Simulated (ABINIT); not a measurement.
**C (Diamond): electron–phonon self-energy of the band edges in ABINIT**

Wanted: Fan–Migdal and Debye–Waller terms at the band edges of C (Diamond), and their convergence with the wavevector mesh.

Method: DFT PBEsol, scalar-relativistic, plane waves, PseudoDojo norm-conserving pseudopotentials, in ABINIT 10.8.3.

This is a report of a sequence of runs, with most program output left out.

## (1) The structure

It takes space group Fd-3m (No. 227, cubic). The conventional cell has a = 3.567 Å, b = 3.567 Å, c = 3.567 Å, α = 90.00°, β = 90.00°, γ = 90.00°. C has 4 C at 1.54 Å nearest.

Coordinates:

```cif
data_structure
_symmetry_space_group_name_H-M 'P 1'
_symmetry_Int_Tables_number 1
_cell_length_a 2.5221
_cell_length_b 2.5221
_cell_length_c 2.5221
_cell_angle_alpha 60.000
_cell_angle_beta 60.000
_cell_angle_gamma 60.000
_cell_volume 11.34
loop_
_atom_site_label
_atom_site_type_symbol
_atom_site_fract_x
_atom_site_fract_y
_atom_site_fract_z
_atom_site_occupancy
C1 C 0.50000 0.50000 0.50000 1
C2 C 0.25000 0.25000 0.25000 1
```

## (2) Relaxation

Gaps and masses hang on the geometry, which is therefore relaxed at this level first.

relax.abi

```
# relaxation
ionmov 2
optcell 2
ecutsm 0.5
dilatmx 1.08
ntime 40
tolmxf 2.0d-06
tolvrs 1.0d-14
prtwf 0
prtden 0
chksymtnons 0

# basis, mesh and filling
ecut 41.0
ngkpt 8 8 8
nshiftk 1
shiftk 0.0 0.0 0.0
istwfk *1
occopt 1
nband 4
nstep 100
diemac 9.0
prtebands 0
prtgsr 0

# cell and atoms
acell 4.766014085 4.766014085 4.766014085
rprim 
    -0.7071067812 0.0 0.7071067812
    0.0 0.7071067812 0.7071067812
    -0.7071067812 0.7071067812 0.0
ntypat 1
znucl 6
natom 2
typat 1 1
xred 
    0.5 0.5 0.5
    0.25 0.25 0.25
pp_dirpath "./pseudo"
pseudos "C.upf"
```

Command:

```console
$ OMP_NUM_THREADS=1 mpirun -n 8 abinit relax.abi > relax.log
```

It took 5.3 s on 8 MPI ranks of Arm Neoverse N1, shared host; peak memory 0.07 GiB; 40 s of CPU time.

Relaxation path:

```csv
step,energy less that of the first step (eV),largest force (eV/Å),volume (Å³)
1,0.0000,0.0000,11.34
2,-0.0007,0.0000,11.24
3,-0.0007,0.0000,11.27
4,-0.0007,0.0000,11.27
```

```csv
"conventional cell, symmetrised",before,after,change
a (Å),3.567,3.559,-0.2 %
b (Å),3.567,3.559,-0.2 %
c (Å),3.567,3.559,-0.2 %
volume (Å³/atom),5.67,5.63,-0.7 %
```

The relaxed structure:

```xyz
2
Lattice="-1.7793 0.0000 1.7793 0.0000 1.7793 1.7793 -1.7793 1.7793 0.0000" Properties=species:S:1:pos:R:3 pbc="T T T"
C    -1.7793    1.7793    1.7793
C    -0.8896    0.8896    0.8896
```

Numbers from this step:

* free energy: -326.7605 eV
* volume per atom: 5.633 Å³
* pressure: -1.33e-4 GPa

The cell shrank by 0.7 % in volume.

## (3) Ground state

The ground state, with its potential written out for the Sternheimer part of the self-energy.

gs.abi

```
# ground state
tolvrs 1.0d-16
prtden 1
prtwf 1

# basis, mesh and filling
ecut 41.0
ngkpt 8 8 8
nshiftk 1
shiftk 0.0 0.0 0.0
istwfk *1
occopt 1
nband 4
nstep 100
diemac 9.0
prtebands 0
prtgsr 0

# cell and atoms
acell 4.755087504 4.755087504 4.755087504
rprim 
    -0.7071067812 0.0 0.7071067812
    0.0 0.7071067812 0.7071067812
    -0.7071067812 0.7071067812 0.0
ntypat 1
znucl 6
natom 2
typat 1 1
xred 
    0.5 0.5 0.5
    0.25 0.25 0.25
pp_dirpath "./pseudo"
pseudos "C.upf"

prtpot 1
```

Command:

```console
$ OMP_NUM_THREADS=1 mpirun -n 8 abinit gs.abi > gs.log
```

Elapsed: 2.8 s, on 8 MPI ranks; peak memory 0.07 GiB.

Numbers from this step:

- free energy: -326.7606 eV
- pressure: -0.1881 GPa

The run ends at a pressure of -0.19 GPa.

## (4) Phonons and first-order potentials

Phonons and first-order potentials on the 4×4×4 mesh, with the field response for the long-range dipole terms.

dfpt.abi

```
ndtset 9

# common to the responses
getwfk_filepath "gso_WFK"
nqpt 1
kptopt 3
rfphon 1
rfatpol 1 2
rfdir 1 1 1
tolvrs 1.0d-08
prtpot 1
prtwf 0
prepgkk 0

# d/dk
qpt1 0.0 0.0 0.0
kptopt1 2
rfphon1 0
rfelfd1 2
iscf1 -3
tolvrs1 0.0
tolwfr1 1.0d-18
prtwf1 1
prtpot1 0

# zone centre: displacements and field
qpt2 0.0 0.0 0.0
kptopt2 2
rfelfd2 3
getddk2 1

# the other wavevectors
qpt3 0.25 0.0 0.0
qpt4 0.5 0.0 0.0
qpt5 0.25 0.25 0.0
qpt6 0.5 0.25 0.0
qpt7 -0.25 0.25 0.0
qpt8 0.5 0.5 0.0
qpt9 -0.25 0.5 0.25
getwfq_filepath3 "gso_WFK"
getwfq_filepath4 "gso_WFK"
getwfq_filepath5 "gso_WFK"
getwfq_filepath6 "gso_WFK"
getwfq_filepath7 "gso_WFK"
getwfq_filepath8 "gso_WFK"
getwfq_filepath9 "gso_WFK"

# basis, mesh and filling
ecut 41.0
ngkpt 8 8 8
nshiftk 1
shiftk 0.0 0.0 0.0
istwfk *1
occopt 1
nband 4
nstep 100
diemac 9.0
prtebands 0
prtgsr 0

# cell and atoms
acell 4.755087504 4.755087504 4.755087504
rprim 
    -0.7071067812 0.0 0.7071067812
    0.0 0.7071067812 0.7071067812
    -0.7071067812 0.7071067812 0.0
ntypat 1
znucl 6
natom 2
typat 1 1
xred 
    0.5 0.5 0.5
    0.25 0.25 0.25
pp_dirpath "./pseudo"
pseudos "C.upf"
```

Command:

```console
$ OMP_NUM_THREADS=1 mpirun -n 8 abinit dfpt.abi > dfpt.log
```

Run time: 3.9 min. Hardware: 8 MPI ranks; peak memory 0.09 GiB; 30 min of CPU time.

ε∞:

```
5.86 0.00 0.00
0.00 5.86 0.00
0.00 0.00 5.86
```

The ε∞ is isotropic, 5.86.

## (5) Bands for the sum, k-mesh 4×4×4

The sum over wavevectors needs wavefunctions at k + q, with a few empty bands.

nscf4_14.abi

```
# bands on the mesh of the sum
iscf -2
getden_filepath "gso_DEN"
tolwfr 1.0d-16
nbdbuf 4
prtwf 1

# basis, mesh and filling
ecut 41.0
ngkpt 4 4 4
nshiftk 1
shiftk 0.0 0.0 0.0
istwfk *1
occopt 1
nband 18
nstep 100
diemac 9.0
prtebands 0
prtgsr 0

# cell and atoms
acell 4.755087504 4.755087504 4.755087504
rprim 
    -0.7071067812 0.0 0.7071067812
    0.0 0.7071067812 0.7071067812
    -0.7071067812 0.7071067812 0.0
ntypat 1
znucl 6
natom 2
typat 1 1
xred 
    0.5 0.5 0.5
    0.25 0.25 0.25
pp_dirpath "./pseudo"
pseudos "C.upf"
```

Command:

```console
$ OMP_NUM_THREADS=1 mpirun -n 8 abinit nscf4_14.abi > nscf4_14.log
```

The job ended after 2.2 s (8 MPI ranks; peak memory 0.06 GiB; 16 s of CPU time).

This step gave:

- gap on the mesh of this run: 4.396 eV

## (6) The electron–phonon self-energy, k-mesh 4×4×4, fine mesh 4×4×4

The Fan–Migdal and Debye–Waller terms at the band edges. High empty bands enter by the Sternheimer equation. The crystal is not polar, so the program's zone-centre correction only changes how the one point q = Γ is weighted.

eph_q4.abi

```
# electron-phonon self-energy
optdriver 7
eph_task 4
getddb_filepath "merged_DDB"
getdvdb_filepath "merged_DVDB"
getwfk_filepath "nscf4_14o_WFK"
getpot_filepath "gso_POT"
ddb_ngqpt 4 4 4
eph_ngqpt_fine 4 4 4
eph_stern 1
eph_intmeth 1
zcut 0.01 eV
tmesh 0.0 100.0 9
gw_qprange 0
symsigma 1
eph_frohl_ntheta 12
nfreqsp 201
freqspmin -1.0 eV
freqspmax 1.0 eV
prtphdos 0
mixprec 1
boxcutmin 1.1
tolwfr 1.0d-14

# basis, mesh and filling
ecut 41.0
ngkpt 4 4 4
nshiftk 1
shiftk 0.0 0.0 0.0
istwfk *1
occopt 1
nband 14
nstep 100
diemac 9.0
prtebands 0
prtgsr 0

# cell and atoms
acell 4.755087504 4.755087504 4.755087504
rprim 
    -0.7071067812 0.0 0.7071067812
    0.0 0.7071067812 0.7071067812
    -0.7071067812 0.7071067812 0.0
ntypat 1
znucl 6
natom 2
typat 1 1
xred 
    0.5 0.5 0.5
    0.25 0.25 0.25
pp_dirpath "./pseudo"
pseudos "C.upf"
```

mrgddb.in

```
merged_DDB
merged
8
dfpto_DS2_DDB
dfpto_DS3_DDB
dfpto_DS4_DDB
dfpto_DS5_DDB
dfpto_DS6_DDB
dfpto_DS7_DDB
dfpto_DS8_DDB
dfpto_DS9_DDB
```

mrgdv.in

```
merged_DVDB
merged
14
dfpto_DS2_POT1
dfpto_DS3_POT1
dfpto_DS3_POT2
dfpto_DS4_POT1
dfpto_DS4_POT2
dfpto_DS5_POT1
dfpto_DS6_POT1
dfpto_DS6_POT2
dfpto_DS6_POT3
dfpto_DS7_POT1
dfpto_DS7_POT3
dfpto_DS8_POT1
dfpto_DS9_POT1
dfpto_DS9_POT2
```

Command:

```console
$ OMP_NUM_THREADS=1 mpirun -n 8 abinit eph_q4.abi > eph_q4.log
```

Elapsed: 2.2 s, on 8 MPI ranks; peak memory 0.07 GiB; 17 s of CPU time.

Bands 1 to 4 are filled; E_QP and Z are left blank where the level sits near a pole and the linearised equation fails. Self energy, by row:

```csv
T (K),k1,k2,k3,band,E_KS (eV),E_QP (eV),E_QP - E_KS (eV),Re Sigma(E_KS) (eV),Im Sigma(E_KS) (eV),Z,Fan-Migdal (eV),Debye-Waller (eV)
0,0,0,0,2,10.37,10.44,0.066,0.109,-0.001,0.604,-1.56,1.669
0,0,0,0,3,10.37,10.44,0.066,0.109,-0.001,0.604,-1.56,1.669
0,0,0,0,4,10.37,10.44,0.066,0.109,-0.001,0.604,-1.56,1.669
0,0,0,0,5,15.95,15.81,-0.147,-0.29,-0.005,0.509,-1.82,1.531
0,0,0,0,6,15.95,15.81,-0.147,-0.29,-0.005,0.509,-1.82,1.531
0,0,0,0,7,15.95,15.81,-0.147,-0.29,-0.005,0.509,-1.82,1.531
300,0,0,0,2,10.37,10.44,0.066,0.11,-0.001,0.603,-1.679,1.788
300,0,0,0,3,10.37,10.44,0.066,0.11,-0.001,0.603,-1.679,1.788
300,0,0,0,4,10.37,10.44,0.066,0.11,-0.001,0.603,-1.679,1.788
300,0,0,0,5,15.95,15.8,-0.149,-0.295,-0.005,0.505,-1.935,1.64
300,0,0,0,6,15.95,15.8,-0.149,-0.295,-0.005,0.505,-1.935,1.64
300,0,0,0,7,15.95,15.8,-0.149,-0.295,-0.005,0.505,-1.935,1.64
600,0,0,0,2,10.37,10.44,0.071,0.122,-0.001,0.581,-2.197,2.319
600,0,0,0,3,10.37,10.44,0.071,0.122,-0.001,0.581,-2.197,2.319
600,0,0,0,4,10.37,10.44,0.071,0.122,-0.001,0.581,-2.197,2.319
600,0,0,0,5,15.95,-,-,-0.352,-0.007,-,-2.478,2.126
600,0,0,0,6,15.95,-,-,-0.352,-0.007,-,-2.478,2.126
600,0,0,0,7,15.95,-,-,-0.352,-0.007,-,-2.478,2.126
0,0.25,0.25,0,3,6.176,-,-,0.194,-0.011,-,-1.118,1.311
0,0.25,0.25,0,4,6.176,-,-,0.194,-0.011,-,-1.118,1.311
0,0.25,0.25,0,5,14.77,-,-,-0.369,-0.011,-,-1.202,0.833
300,0.25,0.25,0,3,6.176,-,-,0.197,-0.012,-,-1.208,1.405
300,0.25,0.25,0,4,6.176,-,-,0.197,-0.012,-,-1.208,1.405
300,0.25,0.25,0,5,14.77,-,-,-0.373,-0.011,-,-1.266,0.893
600,0.25,0.25,0,3,6.176,-,-,0.218,-0.013,-,-1.604,1.822
600,0.25,0.25,0,4,6.176,-,-,0.218,-0.013,-,-1.604,1.822
600,0.25,0.25,0,5,14.77,-,-,-0.417,-0.014,-,-1.575,1.158
```

Non-adiabatic Allen-Heine-Cardona theory, fixed cell. The shift of the fundamental gap, on the mass shell by temperature:

```csv
temperature (K),"shift of the fundamental gap, on the mass shell (meV)"
0,-478
100,-478
200,-478
300,-483
400,-494
500,-513
600,-539
700,-569
800,-603
```

## (7) The electron–phonon self-energy, k-mesh 8×8×8, fine mesh 8×8×8

A denser mesh for the sum, with the potentials interpolated from the coarse one.

eph_q8.abi, as its differences from eph_q4.abi of step 6:

```diff
@@ -5,6 +5,6 @@
 getdvdb_filepath "merged_DVDB"
-getwfk_filepath "nscf4_14o_WFK"
+getwfk_filepath "nscf8_14o_WFK"
 getpot_filepath "gso_POT"
 ddb_ngqpt 4 4 4
-eph_ngqpt_fine 4 4 4
+eph_ngqpt_fine 8 8 8
 eph_stern 1
@@ -26,3 +26,3 @@
 ecut 41.0
-ngkpt 4 4 4
+ngkpt 8 8 8
 nshiftk 1
```

Command:

```console
$ OMP_NUM_THREADS=1 mpirun -n 8 abinit eph_q8.abi > eph_q8.log
```

The job ended after 5.1 s (8 MPI ranks; peak memory 0.08 GiB; 38 s of CPU time).

Bands 1 to 4 are filled; E_QP and Z are left blank where the level sits near a pole and the linearised equation fails. Self energy, by row:

```csv
T (K),k1,k2,k3,band,E_KS (eV),E_QP (eV),E_QP - E_KS (eV),Re Sigma(E_KS) (eV),Im Sigma(E_KS) (eV),Z,Fan-Migdal (eV),Debye-Waller (eV)
0,0,0,0,2,10.37,10.48,0.106,0.121,-0.001,0.873,-1.594,1.715
0,0,0,0,3,10.37,10.48,0.106,0.121,-0.001,0.873,-1.594,1.715
0,0,0,0,4,10.37,10.48,0.106,0.121,-0.001,0.873,-1.594,1.715
0,0,0,0,5,15.95,15.82,-0.137,-0.261,-0.008,0.526,-1.834,1.573
0,0,0,0,6,15.95,15.82,-0.137,-0.261,-0.008,0.526,-1.834,1.573
0,0,0,0,7,15.95,15.82,-0.137,-0.261,-0.008,0.526,-1.834,1.573
300,0,0,0,2,10.37,10.48,0.107,0.122,-0.001,0.871,-1.757,1.879
300,0,0,0,3,10.37,10.48,0.107,0.122,-0.001,0.871,-1.757,1.879
300,0,0,0,4,10.37,10.48,0.107,0.122,-0.001,0.871,-1.757,1.879
300,0,0,0,5,15.95,15.82,-0.138,-0.267,-0.009,0.517,-1.99,1.723
300,0,0,0,6,15.95,15.82,-0.138,-0.267,-0.009,0.517,-1.99,1.723
300,0,0,0,7,15.95,15.82,-0.138,-0.267,-0.009,0.517,-1.99,1.723
600,0,0,0,2,10.37,10.49,0.117,0.137,-0.001,0.855,-2.351,2.488
600,0,0,0,3,10.37,10.49,0.117,0.137,-0.001,0.855,-2.351,2.488
600,0,0,0,4,10.37,10.49,0.117,0.137,-0.001,0.855,-2.351,2.488
600,0,0,0,5,15.95,-,-,-0.315,-0.011,-,-2.596,2.281
600,0,0,0,6,15.95,-,-,-0.315,-0.011,-,-2.596,2.281
600,0,0,0,7,15.95,-,-,-0.315,-0.011,-,-2.596,2.281
0,0.375,0.375,0,3,4.535,-,-,-0.064,-0.01,-,-1.323,1.26
0,0.375,0.375,0,4,4.535,-,-,-0.064,-0.01,-,-1.323,1.26
0,0.375,0.375,0,5,14.43,14.26,-0.17,-0.198,-0.002,0.862,-0.7,0.502
300,0.375,0.375,0,3,4.535,-,-,-0.06,-0.011,-,-1.441,1.38
300,0.375,0.375,0,4,4.535,-,-,-0.06,-0.011,-,-1.441,1.38
300,0.375,0.375,0,5,14.43,14.26,-0.174,-0.202,-0.002,0.859,-0.753,0.551
600,0.375,0.375,0,3,4.535,-,-,-0.049,-0.014,-,-1.877,1.827
600,0.375,0.375,0,4,4.535,-,-,-0.049,-0.014,-,-1.877,1.827
600,0.375,0.375,0,5,14.43,14.23,-0.197,-0.235,-0.002,0.838,-0.964,0.729
```

Non-adiabatic Allen-Heine-Cardona theory, fixed cell. Shift of the fundamental gap, on the mass shell against temperature:

```csv
temperature (K),"shift of the fundamental gap, on the mass shell (meV)"
0,-319
100,-319
200,-320
300,-324
400,-335
500,-351
600,-372
700,-398
800,-427
```

On the mass shell the zero-point shift moves by +159 meV from the mesh before. The band edge has moved to another point of the mesh, so part of the change comes from another state.

## (8) Self-energy, k-mesh 12×12×12, fine mesh 12×12×12

eph_q12.abi, as its differences from eph_q8.abi of step 7:

```diff
@@ -5,6 +5,6 @@
 getdvdb_filepath "merged_DVDB"
-getwfk_filepath "nscf8_14o_WFK"
+getwfk_filepath "nscf12_14o_WFK"
 getpot_filepath "gso_POT"
 ddb_ngqpt 4 4 4
-eph_ngqpt_fine 8 8 8
+eph_ngqpt_fine 12 12 12
 eph_stern 1
@@ -26,3 +26,3 @@
 ecut 41.0
-ngkpt 8 8 8
+ngkpt 12 12 12
 nshiftk 1
```

Command:

```console
$ OMP_NUM_THREADS=1 mpirun -n 8 abinit eph_q12.abi > eph_q12.log
```

It took 10 s on 8 MPI ranks; peak memory 0.08 GiB; 78 s of CPU time.

Bands 1 to 4 are filled; E_QP and Z are left blank where the level sits near a pole and the linearised equation fails. Self energy, by row:

```csv
T (K),k1,k2,k3,band,E_KS (eV),E_QP (eV),E_QP - E_KS (eV),Re Sigma(E_KS) (eV),Im Sigma(E_KS) (eV),Z,Fan-Migdal (eV),Debye-Waller (eV)
0,0,0,0,2,10.37,10.48,0.113,0.125,-0.001,0.905,-1.599,1.724
0,0,0,0,3,10.37,10.48,0.113,0.125,-0.001,0.905,-1.599,1.724
0,0,0,0,4,10.37,10.48,0.113,0.125,-0.001,0.905,-1.599,1.724
0,0,0,0,5,15.95,-,-,-0.411,-0.131,-,-1.992,1.581
0,0,0,0,6,15.95,-,-,-0.411,-0.131,-,-1.992,1.581
0,0,0,0,7,15.95,-,-,-0.411,-0.131,-,-1.992,1.581
300,0,0,0,2,10.37,10.49,0.114,0.127,-0.001,0.902,-1.783,1.91
300,0,0,0,3,10.37,10.49,0.114,0.127,-0.001,0.902,-1.783,1.91
300,0,0,0,4,10.37,10.49,0.114,0.127,-0.001,0.902,-1.783,1.91
300,0,0,0,5,15.95,-,-,-0.419,-0.135,-,-2.171,1.752
300,0,0,0,6,15.95,-,-,-0.419,-0.135,-,-2.171,1.752
300,0,0,0,7,15.95,-,-,-0.419,-0.135,-,-2.171,1.752
600,0,0,0,2,10.37,10.5,0.126,0.143,-0.001,0.881,-2.406,2.549
600,0,0,0,3,10.37,10.5,0.126,0.143,-0.001,0.881,-2.406,2.549
600,0,0,0,4,10.37,10.5,0.126,0.143,-0.001,0.881,-2.406,2.549
600,0,0,0,5,15.95,-,-,-0.463,-0.159,-,-2.801,2.338
600,0,0,0,6,15.95,-,-,-0.463,-0.159,-,-2.801,2.338
600,0,0,0,7,15.95,-,-,-0.463,-0.159,-,-2.801,2.338
0,0.3333,0.3333,0,3,4.97,-,-,0.076,-0.114,-,-1.212,1.288
0,0.3333,0.3333,0,4,4.97,-,-,0.076,-0.114,-,-1.212,1.288
0,0.3333,0.3333,0,5,14.46,14.29,-0.175,-0.197,-0.001,0.887,-0.804,0.607
300,0.3333,0.3333,0,3,4.97,-,-,0.079,-0.115,-,-1.348,1.427
300,0.3333,0.3333,0,4,4.97,-,-,0.079,-0.115,-,-1.348,1.427
300,0.3333,0.3333,0,5,14.46,14.28,-0.177,-0.203,-0.002,0.872,-0.875,0.673
600,0.3333,0.3333,0,3,4.97,-,-,0.098,-0.132,-,-1.807,1.905
600,0.3333,0.3333,0,4,4.97,-,-,0.098,-0.132,-,-1.807,1.905
600,0.3333,0.3333,0,5,14.46,14.26,-0.198,-0.237,-0.003,0.832,-1.135,0.898
```

Non-adiabatic Allen-Heine-Cardona theory, fixed cell. The shift of the fundamental gap, on the mass shell by temperature:

```csv
temperature (K),"shift of the fundamental gap, on the mass shell (meV)"
0,-322
100,-323
200,-325
300,-330
400,-341
500,-358
600,-380
700,-408
800,-437
```

On the mass shell the zero-point shift moves by -3 meV from the mesh before. The band edge has moved to another point of the mesh, so part of the change comes from another state.

## (9) Bands for the sum, k-mesh 16×16×16

Against step 5, at the same geometry, the k-mesh changes.

nscf16_14.abi, as its differences from nscf4_14.abi of step 5:

```diff
@@ -9,3 +9,3 @@
 ecut 41.0
-ngkpt 4 4 4
+ngkpt 16 16 16
 nshiftk 1
```

The mesh is denser.

Command:

```console
$ OMP_NUM_THREADS=1 mpirun -n 8 abinit nscf16_14.abi > nscf16_14.log
```

Run time: 13 s. Hardware: 8 MPI ranks; peak memory 0.07 GiB; 96 s of CPU time.

This step gave:

```
gap on the mesh of this run : 4.061 eV
```

Against step 5 (now k-mesh 16×16×16), the gap on the mesh of this run goes from 4.40 eV to 4.06 eV.

## (10) The electron–phonon self-energy, k-mesh 16×16×16, fine mesh 16×16×16

eph_q16.abi, as its differences from eph_q12.abi of step 8:

```diff
@@ -5,6 +5,6 @@
 getdvdb_filepath "merged_DVDB"
-getwfk_filepath "nscf12_14o_WFK"
+getwfk_filepath "nscf16_14o_WFK"
 getpot_filepath "gso_POT"
 ddb_ngqpt 4 4 4
-eph_ngqpt_fine 12 12 12
+eph_ngqpt_fine 16 16 16
 eph_stern 1
@@ -26,3 +26,3 @@
 ecut 41.0
-ngkpt 12 12 12
+ngkpt 16 16 16
 nshiftk 1
```

Command:

```console
$ OMP_NUM_THREADS=1 mpirun -n 8 abinit eph_q16.abi > eph_q16.log
```

It took 19 s on 8 MPI ranks; peak memory 0.09 GiB; 2.4 min of CPU time.

Bands 1 to 4 are filled; E_QP and Z are left blank where the level sits near a pole and the linearised equation fails. Self energy, by row:

```csv
T (K),k1,k2,k3,band,E_KS (eV),E_QP (eV),E_QP - E_KS (eV),Re Sigma(E_KS) (eV),Im Sigma(E_KS) (eV),Z,Fan-Migdal (eV),Debye-Waller (eV)
0,0,0,0,2,10.37,10.49,0.115,0.127,-0.001,0.91,-1.601,1.727
0,0,0,0,3,10.37,10.49,0.115,0.127,-0.001,0.91,-1.601,1.727
0,0,0,0,4,10.37,10.49,0.115,0.127,-0.001,0.91,-1.601,1.727
0,0,0,0,5,15.95,-,-,-0.048,-0.238,-,-1.632,1.584
0,0,0,0,6,15.95,-,-,-0.048,-0.238,-,-1.632,1.584
0,0,0,0,7,15.95,-,-,-0.048,-0.238,-,-1.632,1.584
300,0,0,0,2,10.37,10.49,0.116,0.129,-0.001,0.903,-1.797,1.926
300,0,0,0,3,10.37,10.49,0.116,0.129,-0.001,0.903,-1.797,1.926
300,0,0,0,4,10.37,10.49,0.116,0.129,-0.001,0.903,-1.797,1.926
300,0,0,0,5,15.95,-,-,-0.055,-0.244,-,-1.821,1.766
300,0,0,0,6,15.95,-,-,-0.055,-0.244,-,-1.821,1.766
300,0,0,0,7,15.95,-,-,-0.055,-0.244,-,-1.821,1.766
600,0,0,0,2,10.37,10.49,0.121,0.148,-0.002,0.82,-2.433,2.58
600,0,0,0,3,10.37,10.49,0.121,0.148,-0.002,0.82,-2.433,2.58
600,0,0,0,4,10.37,10.49,0.121,0.148,-0.002,0.82,-2.433,2.58
600,0,0,0,5,15.95,-,-,-0.074,-0.284,-,-2.44,2.366
600,0,0,0,6,15.95,-,-,-0.074,-0.284,-,-2.44,2.366
600,0,0,0,7,15.95,-,-,-0.074,-0.284,-,-2.44,2.366
0,0.375,0.375,0,3,4.535,-,-,-0.064,-0.058,-,-1.333,1.269
0,0.375,0.375,0,4,4.535,-,-,-0.064,-0.058,-,-1.333,1.269
0,0.375,0.375,0,5,14.43,14.26,-0.173,-0.191,-0.001,0.909,-0.697,0.506
300,0.375,0.375,0,3,4.535,-,-,-0.062,-0.06,-,-1.477,1.415
300,0.375,0.375,0,4,4.535,-,-,-0.062,-0.06,-,-1.477,1.415
300,0.375,0.375,0,5,14.43,14.26,-0.177,-0.196,-0.001,0.904,-0.761,0.564
600,0.375,0.375,0,3,4.535,-,-,-0.06,-0.074,-,-1.955,1.895
600,0.375,0.375,0,4,4.535,-,-,-0.06,-0.074,-,-1.955,1.895
600,0.375,0.375,0,5,14.43,14.22,-0.208,-0.231,-0.002,0.898,-0.987,0.756
```

Non-adiabatic Allen-Heine-Cardona theory, fixed cell. Table of shift of the fundamental gap, on the mass shell by temperature:

```csv
temperature (K),"shift of the fundamental gap, on the mass shell (meV)"
0,-318
100,-318
200,-319
300,-325
400,-336
500,-355
600,-379
700,-408
800,-439
```

On the mass shell the zero-point shift moves by +4 meV from the mesh before. The band edge has moved to another point of the mesh, so part of the change comes from another state.

(Continued in part 2 of 2.)

[Launcher and loader lines and one remark on files are left out of these logs.]

[Logs are printed without paths, hosts, clocks, repeated set-up lines and the standing remarks that a program may print on its own settings, such as how far it seeks lower states.]

[Hosts, paths, dates, database ids (printed as entryN), source tags and the programs' standing remarks are cut or masked in the printed files.]
